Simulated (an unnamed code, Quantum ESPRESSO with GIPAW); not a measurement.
# Solid-state NMR of AlPO4 (Berlinite) by GIPAW

Aim: the magnetic shielding tensor of every site in AlPO4 (Berlinite) and the field gradients at its nuclei.

**The experiment to be reproduced.** 31P isotropic shift -24 ppm, in “Formation of Geopolymers Using Sodium Silicate Solution and Aluminum Orthophosphate” (2020; PMC7560488). Shifts are on the scales named with the reference lines below. The 27Al shift is 45 ppm against aqueous Al3+, in “On the use of atomistic simulations to aid bulk metallic glasses structural elucidation with solid-state NMR” (2017; PMC5571217), quoting earlier work.

Method: DFT, PBEsol, plane-wave PAW (pslibrary 1.0.0 recipes), scalar-relativistic, GIPAW; a patched development version of the program, in Quantum ESPRESSO with GIPAW 8.0dev (patched build).

Most raw output is cut from this account.

**1. The starting structure**

Symmetry: P3_221, No. 154, trigonal system. The conventional cell has a = 4.944 Å, b = 4.944 Å, c = 10.950 Å, α = 90.00°, β = 90.00°, γ = 120.00°. P has 4 O at 1.54 Å nearest. Nearest to Al lie 4 O at 1.74 to 1.75 Å. O has 1 P at 1.54 Å and 1 Al at 1.75 Å nearest. Nearest to O lie 1 P at 1.54 Å and 1 Al at 1.74 Å. Farther neighbours and most contacts between anions are not listed.

The cell is an entry of the Crystallography Open Database.

This structure had its atoms relaxed beforehand (DFT, PBEsol, plane-wave PAW (pslibrary 1.0.0 recipes), Quantum ESPRESSO with GIPAW), starting from the database entry, since shieldings follow bond lengths closely.

**2. The SCF step**

First the ground state. The response equations take the occupied wavefunctions as exact, so conv_thr is set much tighter than for an energy. No empty states are asked for: the response is solved without them. The mesh has a spacing of 0.37 Å⁻¹ at most. The PAW files were made with ld1.x from the pslibrary 1.0.0 recipes, with GIPAW reconstruction switched on.

File scf.in:

```
&control
  calculation = 'scf'
  prefix = 'x'
  outdir = './tmp/'
  pseudo_dir = './'
/
&system
  ibrav = 0
  nat = 18
  ntyp = 3
  ecutwfc = 55
  ecutrho = 330
  nbnd = 48
/
&electrons
  conv_thr = 1.0d-10
  mixing_beta = 0.7
  electron_maxstep = 100
/
ATOMIC_SPECIES
  P 30.974 P.pbesol-n-kjpaw_psl.1.0.0-gipaw.UPF
  Al 26.982 Al.pbesol-n-kjpaw_psl.1.0.0-gipaw.UPF
  O 15.999 O.pbesol-n-kjpaw_psl.1.0.0-gipaw.UPF
CELL_PARAMETERS angstrom
  4.94380000 0.00000000 0.00000000
  -2.47190000 4.28145639 0.00000000
  0.00000000 0.00000000 10.94980000
ATOMIC_POSITIONS crystal
  P 0.53650108 0.53650108 -0.00000000
  P -0.00000000 0.46349892 0.33333333
  P 0.46349892 0.00000000 0.66666667
  Al 0.53705298 0.53705298 0.50000000
  Al -0.00000000 0.46294702 0.83333333
  Al 0.46294702 0.00000000 0.16666667
  O 0.14900645 0.73620593 0.71445022
  O 0.85099355 0.58719948 0.95221644
  O 0.58719948 0.85099355 0.04778356
  O 0.73620593 0.14900645 0.28554978
  O 0.26379407 0.41280052 0.38111689
  O 0.41280052 0.26379407 0.61888311
  O 0.11593533 0.70257358 0.22837102
  O 0.88406467 0.58663826 0.43829564
  O 0.58663826 0.88406467 0.56170436
  O 0.70257358 0.11593533 0.77162898
  O 0.29742642 0.41336174 0.89503769
  O 0.41336174 0.29742642 0.10496231
K_POINTS automatic
  4 4 2 0 0 0
```

Command:

```console
$ mpirun -np 4 pw.x -nk 4 -in scf.in > scf.out
```

It converged in 36 cycles to an estimated accuracy of 8e-11 Ry, on 8 irreducible k-points.

**3. Magnetic response**

The job finds the current that a weak uniform field induces (applied as a long wave, q_gipaw) and the field that this current makes at each nucleus. On atoms with p or d valence electrons much of the paramagnetic part arises close to the nucleus, where the PAW partial waves rebuild the true states. pawproj makes the reconstruction use the PAW data sets' own projectors.

File nmr.in:

```
&inputgipaw
  job = 'nmr'
  prefix = 'x'
  tmp_dir = './tmp/'
  restart_mode = 'from_scratch'
  verbosity = 'low'
  q_gipaw = 0.01
  spline_ps = .true.
  conv_threshold = 1.0d-11
  use_nmr_macroscopic_shape = .false.
  pawproj(1) = .true.
  pawproj(2) = .true.
  pawproj(3) = .true.
/
```

Command:

```console
$ mpirun -np 4 gipaw.x -in nmr.in > nmr.out
```

The f-sum rule is met to 0.0057 of 93.0 (0.006 %). Converged shieldings require that this miss be small, but a small miss does not prove them. gipaw.x warns that with these symmetry operations the susceptibility and the shape term are unreliable; the other terms are not touched.

From the symmetric part of each tensor, with principal values σ11 ≤ σ22 ≤ σ33: σ_iso is their mean, the span is σ33 − σ11 and the skew 3(σ_iso − σ22)/span. (gipaw.x prints an anisotropy in another convention.)

| site | atom no. | atoms in cell | σ_iso (ppm) | span (ppm) | skew |
| --- | --- | --- | --- | --- | --- |
| P | 1 | 3 | 297.3 | 8.9 | -0.06 |
| Al | 4 | 3 | 507.3 | 9.6 | 0.63 |
| O(1) | 7 | 6 | 178.7 | 89.7 | 0.89 |
| O(2) | 13 | 6 | 177.0 | 86.2 | 0.87 |

The macroscopic shape term is switched off. For a spherical sample the valence susceptibility of this run would add about 7 ppm to every site, a rough estimate, since the susceptibility converges slowly and lacks part of the PAW terms, above all in hexagonal and trigonal cells. Differences within the crystal don't depend on it, but shieldings of different compounds can't be compared to better than a few ppm without it.

In this run the largest span is that of O(1) (site symmetry 1), with principal values 147.1, 152.1 and 236.8 ppm.

**4. Electric field gradients**

27Al and 17O have a quadrupole moment, which couples to the field gradient and broadens the lines. The gradient is a property of the ground-state density and needs no response; it is taken from a second code that counts the whole PAW charge. C_Q = eQV_zz/h, with Q = 0.1466 barn for 27Al, -0.02558 barn for 17O.

This step: DFT, PBEsol, plane-wave PAW, default files (PAW set soft_2), scalar-relativistic, field gradients (unnamed code), on the same atoms.

File input.yaml:

```yaml
crystal:
  lattice:
    - [4.9438, 0.0, 0.0]
    - [-2.4719, 4.2814563912, 0.0]
    - [0.0, 0.0, 10.9498]
  atoms:
    - { symbol: P, position: [0.5365010835, 0.5365010835, 0.0] }
    - { symbol: P, position: [0.0, 0.4634989165, 0.33333333] }
    - { symbol: P, position: [0.4634989165, 0.0, 0.66666667] }
    - { symbol: Al, position: [0.5370529756, 0.5370529756, 0.5] }
    - { symbol: Al, position: [0.0, 0.4629470244, 0.83333333] }
    - { symbol: Al, position: [0.4629470244, 0.0, 0.16666667] }
    - { symbol: O, position: [0.1490064488, 0.7362059304, 0.714450223] }
    - { symbol: O, position: [0.8509935512, 0.5871994816, 0.952216437] }
    - { symbol: O, position: [0.5871994816, 0.8509935512, 0.047783563] }
    - { symbol: O, position: [0.7362059304, 0.1490064488, 0.285549777] }
    - { symbol: O, position: [0.2637940696, 0.4128005184, 0.381116893] }
    - { symbol: O, position: [0.4128005184, 0.2637940696, 0.618883107] }
    - { symbol: O, position: [0.1159353279, 0.7025735845, 0.228371024] }
    - { symbol: O, position: [0.8840646721, 0.5866382566, 0.438295636] }
    - { symbol: O, position: [0.5866382566, 0.8840646721, 0.561704364] }
    - { symbol: O, position: [0.7025735845, 0.1159353279, 0.771628976] }
    - { symbol: O, position: [0.2974264155, 0.4133617434, 0.895037694] }
    - { symbol: O, position: [0.4133617434, 0.2974264155, 0.104962306] }
kpoints:
  mp_grid: { grid: [4, 4, 2] }
scf:
  occupations: { method: fixed }
hamiltonian:
  xc: pbesol
  pseudopotentials: { kind: paw, frozen_core: stored }
output:
  forces: false
  stress: false
  efg: { quadrupole_moments_barn: { Al: 0.1466, O: -0.02558 } }
```

Command:

```console
$ dft run input.yaml --threads 4 --pin off --max-ram 16384MiB --backend cpu --events-out ev --progress --plain --runs-dir out
```

The job ended after 3.7 s (4 threads; peak memory 0.61 GiB; 9.7 s of CPU time).

Among nuclei of half-integer spin the second-order effect is largest for 17O on O(2) (spin 5/2, C_Q -6.60 MHz): at 9.4 T it moves the centre of gravity of the MAS line by -90 ppm from δ_iso, and by a quarter of that at twice the field, by δ_Q = −(3/40)(C_Q/ν0)²(1 + η²/3)[I(I+1) − 3/4]/[I²(2I−1)²] × 10⁶ ppm with ν0 = 54.3 MHz.

**5. NMR parameters by site**

Spectra are read against a reference compound, and shifts rise as shieldings fall. A slope other than one corrects for the functional's tendency to overstate or understate differences of shielding.

To turn shieldings into shifts, lines fitted to measured solids are used. 31P: δ = (270.5 − σ) / 1.170, zero at H3PO4 85%, fitted to 8 measured values, from BPO4, CaP2H6O9, CsH2PO4, GaPO4, Li3PO4, Na2PHO4 and NH4H2PO4, with a scatter of 1.1 ppm r.m.s. (this compound left out), on σ without the shape term. Kinds of site that fitted badly were split off after the misses were seen, so the scatter is that of the points kept.

Covalently bonded atoms count as neighbours within 1.18 times the sum of their radii. Otherwise a cation's neighbours lie within 1.2 times its shortest bond (1.3 for large cations, each anion's radius taken off where they differ), and an anion's are the cations that count it.

| site | atom no. | atoms in cell | surroundings | bonds (Å) | δ_iso (ppm) | C_Q (MHz) | η_Q |
| --- | --- | --- | --- | --- | --- | --- | --- |
| P | 1 | 3 | PO4, Q4(4Al) | 1.538 | -22.9 | - | - |
| Al | 4 | 3 | AlO4 | 1.74 to 1.75 | - | 3.49 | 0.43 |
| O(1) | 7 | 6 | bridging Al-O-P, 140° | 1.54 to 1.75 | - | -6.59 | 0.15 |
| O(2) | 13 | 6 | bridging Al-O-P, 140° | 1.54 to 1.74 | - | -6.60 | 0.21 |

The 2 O sites spread over 1.7 ppm in shielding, from O(2) (least shielded) to O(1).

Simulated spectrum, 31P MAS at 10 kHz, 20 T (345.0 MHz), lines broadened by 1.2 ppm; rigid lattice, with dipolar and J couplings left out: a single narrow line at -22.9 ppm.

Simulated spectrum: 27Al fast MAS, 11.7 T (129.9 MHz), central transition to second order, lines broadened by 1 ppm; the axis counts ppm from the isotropic position of Al, as −Δσ; rigid lattice, with dipolar and J couplings and satellite transitions left out.

offset (ppm), intensity and a bar:
```
      3.9       0.00 
      3.3       0.00 
      2.7       0.00 
      2.1       0.01 
      1.5       0.01 
      0.9       0.02 
      0.3       0.04 #
     -0.2       0.15 #####
     -0.8       0.43 #############
     -1.4       0.59 ##################
     -2.0       0.69 #####################
     -2.6       0.86 ##########################
     -3.2       1.00 ##############################
     -3.8       0.89 ###########################
     -4.4       0.81 ########################
     -5.0       0.81 ########################
     -5.6       0.90 ###########################
     -5.9       0.96 #############################
     -6.1       0.94 ############################
     -6.7       0.68 ####################
     -7.3       0.49 ###############
     -7.9       0.40 ############
     -8.5       0.26 ########
     -9.1       0.15 ####
     -9.7       0.12 ####
    -10.3       0.11 ###
    -10.9       0.08 ##
    -11.5       0.03 #
    -12.0       0.01 
    -12.7       0.00 
    -13.3       0.00 
    -13.8       0.00 
    -14.4       0.00 
    -15.0       0.00 
    -15.6       0.00
```

Most prominent maxima (ppm: height): -3.2: 1.00, -5.9: 0.96.

Simulated spectrum: 17O fast MAS, 9.4 T (54.3 MHz), central transition to second order, lines broadened by 2.9 ppm; the axis counts ppm from the isotropic position of O(1), as −Δσ; rigid lattice, with dipolar and J couplings and satellite transitions left out.

offset (ppm), intensity and a bar:
```
      1.4       0.00 
     -6.1       0.00 
    -13.7       0.01 
    -21.2       0.27 ########
    -28.2       0.58 #################
    -35.7       0.71 #####################
    -42.7       1.00 ##############################
    -43.3       0.99 ##############################
    -50.2       0.69 #####################
    -57.8       0.57 #################
    -65.3       0.51 ###############
    -72.3       0.48 ##############
    -79.8       0.46 ##############
    -87.4       0.45 ##############
    -94.9       0.45 ##############
   -101.9       0.46 ##############
   -109.4       0.48 ###############
   -117.0       0.54 ################
   -123.9       0.65 ###################
   -129.1       0.87 ##########################
   -131.5       0.84 #########################
   -139.0       0.52 ###############
   -146.0       0.40 ############
   -153.5       0.09 ###
   -161.1       0.08 ##
   -168.6       0.07 ##
   -175.6       0.07 ##
   -183.1       0.07 ##
   -190.7       0.07 ##
   -197.6       0.07 ##
   -205.2       0.06 ##
   -212.7       0.06 ##
   -219.7       0.06 ##
   -227.2       0.00 
   -234.8       0.00 
   -241.7       0.00
```

Most prominent maxima (ppm: height): -42.7: 1.00, -129.1: 0.87.

**6. What the settings change**

Each row names what was changed: another functional shows how far the paramagnetic term hangs on the exchange-correlation form.

Changes of σ_iso (ppm) against the run above (PBEsol, cutoffs 55 and 330 Ry, mesh 4×4×2).

| run | f-sum miss | P | Al | O(1) | O(2) |
| --- | --- | --- | --- | --- | --- |
| LDA | 0.0053 | -16.6 | -11.0 | -8.8 | -8.7 |

**7. Comparison with the measured values**

| quantity | site | measured | calculated | difference |
| --- | --- | --- | --- | --- |
| 31P isotropic shift (ppm) | P | -24 | -22.9 | +1.1 |

Without a fitted line the measured shift still tests the calculation: for an exact theory σ + δ is one number for all compounds of a nucleus, up to the shape term, which is left out of σ and differs by some ppm between compounds.

| nucleus, site | σ_iso (ppm) | measured δ (ppm) | σ + δ (ppm) | σ + δ of other compounds, same level |
| --- | --- | --- | --- | --- |
| 27Al, Al | 507.3 | 45 | 552.3 | Al2O3 544.9 |

**8. What came out**

| Quantity | Value |
| --- | --- |
| 31P shift | -22.9 ppm |
| 27Al shielding without shape term | 507.3 ppm |
| 27Al size of C_Q | 3.49 MHz |
| 17O shielding without shape term | 177.0, 178.7 ppm |
| 17O size of C_Q | 6.60, 6.59 MHz |

In words: 31P has one site (PO4, Q4(4Al)), with isotropic shift -22.9 ppm. For 27Al, σ + δ is 552.3 ppm here and 544.9 ppm in Al2O3: with that reference and slope one the shift would be off by -7.4 ppm. Verdict on the shifts: 31P good, missed by 1.2 ppm at most, 1.1 times the scatter of its line. A finer mesh and a higher cutoff were not carried through on these files. The largest change with the functional is 16.6 ppm in absolute shielding; part of that drops out once each functional has its own reference line. In PBE checks against another PAW code, field gradients made this way came out (cores as stored) 4 to 9 % larger on O (three silicas and corundum) and 6 % smaller on Al (corundum alone). This build of gipaw.x prints that it is not audited and that its numbers are no references by themselves. It also reports spline_ps as false although the input sets it; why was not traced. The field gradients use PAW files made for PBE.

[Logs are printed without paths, hosts, clocks, repeated set-up lines and the standing remarks that a program may print on its own settings, such as how far it seeks lower states.]

[Hosts, paths, dates, database ids (printed as entryN), source tags and the programs' standing remarks are cut or masked in the printed files.]

[Where no reference line passes its bar on scatter, no shift is given, so a measured shift of this compound may stand uncompared.]
